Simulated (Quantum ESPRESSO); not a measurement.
# BaZrO3 (Pm-3m): functionals and potentials for phonons, part 2 of 7

Aim: how far do the phonons of BaZrO3 (Pm-3m) hang on the functional and the potentials?

Quantum ESPRESSO 7.5; DFT LDA, scalar-relativistic, plane waves, PseudoDojo norm-conserving pseudopotentials.

So far. Step 2 (A probe with smearing): A gap of 3.1 eV opens on this mesh, so the crystal is taken as an insulator; the start stands at -4.9 GPa. Step 4 (Self-consistent run for the response): The cell stands at -0.03 GPa, close enough for phonons.

### 5. Linear response at Γ

At q = 0 one unit cell holds all displacements; symmetry groups them into irreducible representations that are solved one by one. The response to a field gives ε∞ and the Born charges, which polar modes need.

The input, ph.in:

```
phonons
 &inputph
    prefix='x',
    outdir='./tmp',
    fildyn='g.dyn',
    tr2_ph=1.0d-18,
    epsil=.true.,
 /
0.000000000000 0.000000000000 0.000000000000
```

On the command line:

```console
> OMP_NUM_THREADS=1 mpirun -n 4 ph.x -nk 4 -in ph.in > ph.out
```

Log:

```text
[banners, grids, parts of the stress and lines that vanish by symmetry left out]
[banner, memory and clock lines left out]
Program PHONON v.7.5

     ./tmp/x.save/

     IMPORTANT: XC functional enforced from input :
     Exchange-correlation= PW
                           (   1   4   0   0   0   0   0)
     Any further DFT definition will be discarded
     Please, verify this is what you really want

     G-vector sticks info

     Reading collected, re-writing distributed wavefunctions in ./tmp/

     Number and degeneracy of irreps per q-point
       N         xq(1)         xq(2)         xq(3)   N irreps
       1   0.000000000   0.000000000   0.000000000       5
        3   3   3   3   3

     Calculation of q =    0.0000000   0.0000000   0.0000000

     phonons

     bravais-lattice index     =            1
     lattice parameter (alat)  =       7.8417  a.u.
     unit-cell volume          =     482.2025 (a.u.)^3
     number of atoms/cell      =            5
     number of atomic types    =            3
     kinetic-energy cut-off    =      84.0000  Ry
     charge density cut-off    =     336.0000  Ry
     convergence threshold     =      1.0E-18
     beta                      =       0.7000
     number of iterations used =            4
     Exchange-correlation= PW
                           (   1   4   0   0   0   0   0)

     celldm(1)=    7.84169  celldm(2)=    0.00000  celldm(3)=    0.00000
     celldm(4)=    0.00000  celldm(5)=    0.00000  celldm(6)=    0.00000

     crystal axes: (cart. coord. in units of alat)
               a(1) = (  1.0000  0.0000  0.0000 )
               a(2) = (  0.0000  1.0000  0.0000 )
               a(3) = (  0.0000  0.0000  1.0000 )

     reciprocal axes: (cart. coord. in units 2 pi/alat)
               b(1) = (  1.0000  0.0000  0.0000 )
               b(2) = (  0.0000  1.0000  0.0000 )
               b(3) = (  0.0000  0.0000  1.0000 )

     Atoms inside the unit cell:

     Cartesian axes

     site n.  atom      mass           positions (alat units)
        1  Ba    137.3270   tau(    1) = (    0.00000    0.00000    0.00000  )
        2  Zr     91.2240   tau(    2) = (    0.50000    0.50000    0.50000  )
        3  O      15.9990   tau(    3) = (    0.00000    0.50000    0.50000  )
        4  O      15.9990   tau(    4) = (    0.50000    0.00000    0.50000  )
        5  O      15.9990   tau(    5) = (    0.50000    0.50000    0.00000  )

     Computing dynamical matrix for
                    q = (   0.0000000   0.0000000   0.0000000 )

     49 Sym.Ops. (with q -> -q+G )

     G cutoff =  523.3584  (  50181 G-vectors)     FFT grid: ( 45, 45, 45)
     number of k points=    35
                       cart. coord. in units 2pi/alat
        k(    1) = (   0.0000000   0.0000000   0.0000000), wk =   0.0039062
        k(    2) = (   0.0000000   0.0000000   0.1250000), wk =   0.0234375
        k(    3) = (   0.0000000   0.0000000   0.2500000), wk =   0.0234375
        [... further k-points left out ...]

     PseudoPot. # 1 for Ba read from file:
     ./pseudo/Ba.upf
     Pseudo is Norm-conserving + core correction, Zval = 10.0

     PseudoPot. # 2 for Zr read from file:
     ./pseudo/Zr.upf
     Pseudo is Norm-conserving + core correction, Zval = 12.0

     PseudoPot. # 3 for O  read from file:
     ./pseudo/O.upf
     Pseudo is Norm-conserving + core correction, Zval =  6.0

     Mode symmetry, O_h (m-3m)  point group:

     Electric field:
     Dielectric constant
     Born effective charges as d Force / d E

     Atomic displacements:
     There are    5 irreducible representations

     Representation     1      3 modes -  To be done

     Representation     2      3 modes -  To be done

     Representation     3      3 modes -  To be done

     Representation     4      3 modes -  To be done

     Representation     5      3 modes -  To be done

     Alpha used in Ewald sum =   2.8000

     Electric Fields Calculation

      iter #   1   av.it.:   7.8
      thresh= 1.000E-02 alpha_mix =  0.700 |ddv_scf|^2 =  3.356E-08

      [... iterations left out ...]
      iter #   9   av.it.:  14.6
      thresh= 1.871E-10 alpha_mix =  0.700 |ddv_scf|^2 =  1.446E-19

     End of electric fields calculation

          Dielectric constant in cartesian axis

          (       4.893791204       0.000000000       0.000000000 )
          (       0.000000000       4.893791204       0.000000000 )
          (       0.000000000       0.000000000       4.893791204 )

          Effective charges (d Force / dE) in cartesian axis without acoustic sum rule applied (asr)

           atom    1  Ba    Mean Z*:        2.73525
      Ex  (        2.73525        0.00000        0.00000 )
      Ey  (        0.00000        2.73525        0.00000 )
      Ez  (        0.00000        0.00000        2.73525 )
           atom    2  Zr    Mean Z*:        6.11052
      Ex  (        6.11052        0.00000        0.00000 )
      Ey  (        0.00000        6.11052        0.00000 )
      Ez  (        0.00000        0.00000        6.11052 )
           atom    3  O     Mean Z*:       -2.94885
      Ex  (       -4.79585        0.00000        0.00000 )
      Ey  (        0.00000       -2.02535        0.00000 )
      Ez  (        0.00000        0.00000       -2.02535 )
           atom    4  O     Mean Z*:       -2.94885
      Ex  (       -2.02535        0.00000        0.00000 )
      Ey  (        0.00000       -4.79585        0.00000 )
      Ez  (        0.00000        0.00000       -2.02535 )
           atom    5  O     Mean Z*:       -2.94885
      Ex  (       -2.02535        0.00000        0.00000 )
      Ey  (        0.00000       -2.02535        0.00000 )
      Ez  (        0.00000        0.00000       -4.79585 )

          Effective charges Sum: Mean:       -0.00078
             -0.00078        0.00000        0.00000
              0.00000       -0.00078        0.00000
              0.00000        0.00000       -0.00078

          Effective charges (d Force / dE) in cartesian axis with asr applied:
           atom    1  Ba    Mean Z*:        2.73540
      E*x (        2.73540        0.00000        0.00000 )
      E*y (        0.00000        2.73540        0.00000 )
      E*z (        0.00000        0.00000        2.73540 )
           atom    2  Zr    Mean Z*:        6.11067
      E*x (        6.11067        0.00000        0.00000 )
      E*y (        0.00000        6.11067        0.00000 )
      E*z (        0.00000        0.00000        6.11067 )
           atom    3  O     Mean Z*:       -2.94869
      E*x (       -4.79569        0.00000        0.00000 )
      E*y (        0.00000       -2.02519        0.00000 )
      E*z (        0.00000        0.00000       -2.02519 )
           atom    4  O     Mean Z*:       -2.94869
      E*x (       -2.02519        0.00000        0.00000 )
      E*y (        0.00000       -4.79569        0.00000 )
      E*z (        0.00000        0.00000       -2.02519 )
           atom    5  O     Mean Z*:       -2.94869
      E*x (       -2.02519        0.00000        0.00000 )
      E*y (        0.00000       -2.02519        0.00000 )
      E*z (        0.00000        0.00000       -4.79569 )

     Representation #   1 modes #   1   2   3

     Self-consistent Calculation

      iter #   1   av.it.:   7.6
      thresh= 1.000E-02 alpha_mix =  0.700 |ddv_scf|^2 =  5.703E-07

      [... iterations left out ...]
      iter #   9   av.it.:  14.5
      thresh= 1.056E-10 alpha_mix =  0.700 |ddv_scf|^2 =  1.053E-19

     End of self-consistent calculation

     Convergence has been achieved

     Representation #   2 modes #   4   5   6

     Self-consistent Calculation

      iter #   1   av.it.:   8.3
      thresh= 1.000E-02 alpha_mix =  0.700 |ddv_scf|^2 =  1.065E-06

      [... iterations left out ...]
      iter #   9   av.it.:  14.2
      thresh= 2.660E-10 alpha_mix =  0.700 |ddv_scf|^2 =  5.499E-20

     End of self-consistent calculation

     Convergence has been achieved

     Representation #   3 modes #   7   8   9

     Self-consistent Calculation

      iter #   1   av.it.:   6.6
      thresh= 1.000E-02 alpha_mix =  0.700 |ddv_scf|^2 =  2.855E-07

      [... iterations left out ...]
      iter #   9   av.it.:  14.2
      thresh= 1.348E-10 alpha_mix =  0.700 |ddv_scf|^2 =  2.749E-20

     End of self-consistent calculation

     Convergence has been achieved

     Representation #   4 modes #  10  11  12

     Self-consistent Calculation

      iter #   1   av.it.:   7.6
      thresh= 1.000E-02 alpha_mix =  0.700 |ddv_scf|^2 =  6.569E-07

      [... iterations left out ...]
      iter #   8   av.it.:  14.7
      thresh= 1.416E-09 alpha_mix =  0.700 |ddv_scf|^2 =  6.506E-19

     End of self-consistent calculation

     Convergence has been achieved

     Representation #   5 modes #  13  14  15

     Self-consistent Calculation

      iter #   1   av.it.:   7.3
      thresh= 1.000E-02 alpha_mix =  0.700 |ddv_scf|^2 =  2.264E-07

      [... iterations left out ...]
      iter #   7   av.it.:  15.1
      thresh= 2.006E-10 alpha_mix =  0.700 |ddv_scf|^2 =  8.221E-20

     End of self-consistent calculation

     Convergence has been achieved

     Number of q in the star =    1
     List of q in the star:
          1   0.000000000   0.000000000   0.000000000

          Dielectric constant in cartesian axis

          (       4.893791204       0.000000000       0.000000000 )
          (       0.000000000       4.893791204       0.000000000 )
          (       0.000000000       0.000000000       4.893791204 )

          Effective charges (d Force / dE) in cartesian axis without acoustic sum rule applied (asr)

           atom    1  Ba    Mean Z*:        2.73525
      Ex  (        2.73525        0.00000        0.00000 )
      Ey  (        0.00000        2.73525        0.00000 )
      Ez  (        0.00000        0.00000        2.73525 )
           atom    2  Zr    Mean Z*:        6.11052
      Ex  (        6.11052        0.00000        0.00000 )
      Ey  (        0.00000        6.11052        0.00000 )
      Ez  (        0.00000        0.00000        6.11052 )
           atom    3  O     Mean Z*:       -2.94885
      Ex  (       -4.79585        0.00000        0.00000 )
      Ey  (        0.00000       -2.02535        0.00000 )
      Ez  (        0.00000        0.00000       -2.02535 )
           atom    4  O     Mean Z*:       -2.94885
      Ex  (       -2.02535        0.00000        0.00000 )
      Ey  (        0.00000       -4.79585        0.00000 )
      Ez  (        0.00000        0.00000       -2.02535 )
           atom    5  O     Mean Z*:       -2.94885
      Ex  (       -2.02535        0.00000        0.00000 )
      Ey  (        0.00000       -2.02535        0.00000 )
      Ez  (        0.00000        0.00000       -4.79585 )

          Effective charges Sum: Mean:       -0.00078
             -0.00078        0.00000        0.00000
              0.00000       -0.00078        0.00000
              0.00000        0.00000       -0.00078

          Effective charges (d Force / dE) in cartesian axis with asr applied:
           atom    1  Ba    Mean Z*:        2.73540
      E*x (        2.73540        0.00000        0.00000 )
      E*y (        0.00000        2.73540        0.00000 )
      E*z (        0.00000        0.00000        2.73540 )
           atom    2  Zr    Mean Z*:        6.11067
      E*x (        6.11067        0.00000        0.00000 )
      E*y (        0.00000        6.11067        0.00000 )
      E*z (        0.00000        0.00000        6.11067 )
           atom    3  O     Mean Z*:       -2.94869
      E*x (       -4.79569        0.00000        0.00000 )
      E*y (        0.00000       -2.02519        0.00000 )
      E*z (        0.00000        0.00000       -2.02519 )
           atom    4  O     Mean Z*:       -2.94869
      E*x (       -2.02519        0.00000        0.00000 )
      E*y (        0.00000       -4.79569        0.00000 )
      E*z (        0.00000        0.00000       -2.02519 )
           atom    5  O     Mean Z*:       -2.94869
      E*x (       -2.02519        0.00000        0.00000 )
      E*y (        0.00000       -2.02519        0.00000 )
      E*z (        0.00000        0.00000       -4.79569 )

     Diagonalizing the dynamical matrix

     q = (    0.000000000   0.000000000   0.000000000 )

 **************************************************************************
     freq (    1) =       0.041583 [THz] =       1.387055 [cm-1]
     freq (    2) =       0.041583 [THz] =       1.387055 [cm-1]
     freq (    3) =       0.041583 [THz] =       1.387055 [cm-1]
     freq (    4) =       2.927906 [THz] =      97.664422 [cm-1]
     freq (    5) =       2.927906 [THz] =      97.664422 [cm-1]
     freq (    6) =       2.927906 [THz] =      97.664422 [cm-1]
     freq (    7) =       5.188624 [THz] =     173.073878 [cm-1]
     freq (    8) =       5.188624 [THz] =     173.073878 [cm-1]
     freq (    9) =       5.188624 [THz] =     173.073878 [cm-1]
     freq (   10) =       5.839060 [THz] =     194.770082 [cm-1]
     freq (   11) =       5.839060 [THz] =     194.770082 [cm-1]
     freq (   12) =       5.839060 [THz] =     194.770082 [cm-1]
     freq (   13) =      15.725653 [THz] =     524.551313 [cm-1]
     freq (   14) =      15.725653 [THz] =     524.551313 [cm-1]
     freq (   15) =      15.725653 [THz] =     524.551313 [cm-1]
 **************************************************************************

     Mode symmetry, O_h (m-3m)  point group:

     freq (   1-   3) =          1.4  [cm-1]   --> T_1u G_15  G_4- I
     freq (   4-   6) =         97.7  [cm-1]   --> T_1u G_15  G_4- I
     freq (   7-   9) =        173.1  [cm-1]   --> T_2u G_25  G_5-
     freq (  10-  12) =        194.8  [cm-1]   --> T_1u G_15  G_4- I
     freq (  13-  15) =        524.6  [cm-1]   --> T_1u G_15  G_4- I
```

It took 13 min on 4 MPI ranks of Intel Xeon Platinum 8488C (Sapphire Rapids), shared host; 51 min of CPU time.

Read from the output:

| Property | Result |
| --- | --- |
| miss of the charge sum rule | 7.80e-4 e |
| largest acoustic frequency at the zone centre before the sum rule | 1.39 cm⁻¹ |
| highest optical zone-centre mode (no LO-TO term) | 524.5 cm⁻¹ |
| lowest optical zone-centre mode | 97.66 cm⁻¹ |
| mean high-frequency dielectric constant | 4.894 |
| largest Born charge in size (third of the trace) | 6.111 e |

Born charge (rows field, columns displacement), before the sum rule (e), principal values of the symmetric part by kind of site:

```tsv
atom	atoms with these values	low	middle	high	mean
Ba1	1	2.74	2.74	2.74	2.74
Zr2	1	6.11	6.11	6.11	6.11
O3	3	-4.80	-2.03	-2.03	-2.95
```

In full for Ba1:

```
2.74 0.00 0.00
0.00 2.74 0.00
0.00 0.00 2.74
```

High-frequency dielectric tensor:

```
4.89 0.00 0.00
0.00 4.89 0.00
0.00 0.00 4.89
```

The acoustic modes at Γ come out as far as 1.4 cm⁻¹ from zero, where they should vanish, a small numerical error; the Born charges miss their sum rule by 7.8e-4 e, which is good.

### 6. Modes with the sum rule

A rigid shift of the crystal must cost nothing, but grids and finite bases break this; the acoustic sum rule is imposed before the matrix is diagonalised again. With Born charges the intensities follow, and the static dielectric tensor.

The input, dynmat.in:

```
 &input
    fildyn='g.dyn',
    asr='simple',
    fileig='dynmat.eig',
    lperm=.true.,
 /
```

On the command line:

```console
> dynmat.x -in dynmat.in > dynmat.out
```

Log:

```text
[banner, memory and clock lines left out]
Program DYNMAT v.7.5

     Reading Dynamical Matrix from file g.dyn
     ...Force constants read
     ...epsilon and Z* read
     A direction for q was not specified:TO-LO splitting will be absent

     Polarizability (A^3 units)
     multiply by 0.435174 for Clausius-Mossotti correction
        22.140921    0.000000    0.000000
         0.000000   22.140921    0.000000
         0.000000    0.000000   22.140921

     IR activities are in (D/A)^2/amu units

# mode   [cm-1]    [THz]      IR
    1     -0.00   -0.0000    0.0000
    2      0.00    0.0000    0.0000
    3      0.00    0.0000    0.0000
    4     97.65    2.9276   12.7573
    5     97.65    2.9276   12.7573
    6     97.65    2.9276   12.7573
    7    173.06    5.1883    0.0000
    8    173.06    5.1883    0.0000
    9    173.06    5.1883    0.0000
   10    194.76    5.8388   20.8295
   11    194.76    5.8388   20.8295
   12    194.76    5.8388   20.8295
   13    524.55   15.7257   22.1074
   14    524.55   15.7257   22.1074
   15    524.55   15.7257   22.1074

Electronic dielectric permittivity tensor (relative, adimensional)
         4.893791    0.000000    0.000000
         0.000000    4.893791    0.000000
         0.000000    0.000000    4.893791

 ... with zone-center polar mode contributions
        63.613110   -0.000000    0.000000
        -0.000000   63.613110    0.000000
         0.000000    0.000000   63.613110

[end of the log left out, with the tail of the file of modes that dynmat.x writes under the same name]
```

Run time: 0.59 s. Hardware: 1 thread.

This step gave:

- lowest optical zone-centre mode: 97.65 cm⁻¹
- mean static dielectric constant: 63.61

Unit eigenvectors of the mass-weighted matrix after the sum rule; no LO-TO term. The modes at Γ (shares of kinetic energy by element, %):

```tsv
mode	frequency (cm⁻¹)	symmetry	Ba %	Zr %	O %
1	0.0	acoustic	50	33	17
2	0.0	acoustic	50	33	17
3	0.0	acoustic	50	33	17
4	97.6	T1u	42	9	49
5	97.6	T1u	42	9	49
6	97.6	T1u	42	9	49
7	173.1	T2u	0	0	100
8	173.1	T2u	0	0	100
9	173.1	T2u	0	0	100
10	194.8	T1u	8	56	36
11	194.8	T1u	8	56	36
12	194.8	T1u	8	56	36
13	524.6	T1u	0	2	97
14	524.6	T1u	0	2	97
15	524.6	T1u	0	2	97
```

Displacements in mode 4 (97.6 cm⁻¹), the largest set to 1:
```
Ba1 -0.12  0.48  0.05
Zr2  0.07 -0.27 -0.03
O3   0.15 -1.00 -0.11
O4   0.25 -0.59 -0.11
O5   0.25 -1.00 -0.06
```

Displacements in mode 14 (524.6 cm⁻¹), the largest set to 1:
```
Ba1  0.00  0.00 -0.01
Zr2  0.00  0.00 -0.07
O3   0.00  0.00 -0.26
O4   0.00  0.00 -0.26
O5   0.00  0.00  1.00
```

Degenerate modes summed, no LO-TO term. Infrared lines, with heights relative to the strongest:

```tsv
position (cm⁻¹)	lines merged	label	IR intensity, relative
98	3	T1u	58
173	3	T2u	0.0
195	3	T1u	94
525	3	T1u	100
```

Static dielectric tensor (ions relaxed, fixed cell):

```
63.61  0.00  0.00
 0.00 63.61  0.00
 0.00  0.00 63.61
```

The rule moves no optical mode by more than 0.1 cm⁻¹.

### 7. Modes along a direction of q (1 0 0)

A longitudinal polar mode sets up a macroscopic field that stiffens it; the term hangs on the direction from which q goes to zero.

The input, dynmat.in:

```
 &input
    fildyn='g.dyn',
    asr='simple',
    fileig='dynmat.eig',
    q(1)=1.0,
    q(2)=0.0,
    q(3)=0.0,
 /
```

On the command line:

```console
> dynmat.x -in dynmat.in > dynmat.out
```

Log:

```text
[banner, memory and clock lines left out]
Program DYNMAT v.7.5

     Reading Dynamical Matrix from file g.dyn
     ...Force constants read
     ...epsilon and Z* read

     Polarizability (A^3 units)
     multiply by 0.435174 for Clausius-Mossotti correction
        22.140921    0.000000    0.000000
         0.000000   22.140921    0.000000
         0.000000    0.000000   22.140921

     IR activities are in (D/A)^2/amu units

# mode   [cm-1]    [THz]      IR
    1     -0.00   -0.0000    0.0000
    2      0.00    0.0000    0.0000
    3      0.00    0.0000    0.0000
    4     97.65    2.9276   12.7573
    5     97.65    2.9276   12.7573
    6    137.80    4.1310    0.1336
    7    173.06    5.1883    0.0000
    8    173.06    5.1883    0.0000
    9    173.06    5.1883    0.0000
   10    194.76    5.8388   20.8295
   11    194.76    5.8388   20.8295
   12    365.65   10.9619    6.3951
   13    524.55   15.7257   22.1074
   14    524.55   15.7257   22.1074
   15    713.88   21.4016   49.1655

[end of the log left out, with the tail of the file of modes that dynmat.x writes under the same name]
```

Run time: 0.59 s. Hardware: 1 thread.

This step gave:

| Item | Value |
| --- | --- |
| highest mode moved by the LO-TO term | 713.9 cm⁻¹ |

Zone-centre frequencies as printed; negative means imaginary. Modes:

```tsv
mode	frequency (cm⁻¹)
1	0
2	0
3	0
4	97.65
5	97.65
6	137.8
7	173.1
8	173.1
9	173.1
10	194.8
11	194.8
12	365.6
13	524.5
14	524.5
15	713.9
```

The field moves 3 modes; the highest of them now lies at 714 cm⁻¹, where the highest that moved away lay at 524.

(Continued in part 3 of 7.)

[Host names and launcher messages were left out of these logs when they were recorded.]

[Logs are printed without paths, hosts, clocks, repeated set-up lines and the standing remarks that a program may print on its own settings, such as how far it seeks lower states.]

[Hosts, paths, dates, database ids (printed as entryN), source tags and the programs' standing remarks are cut or masked in the printed files.]
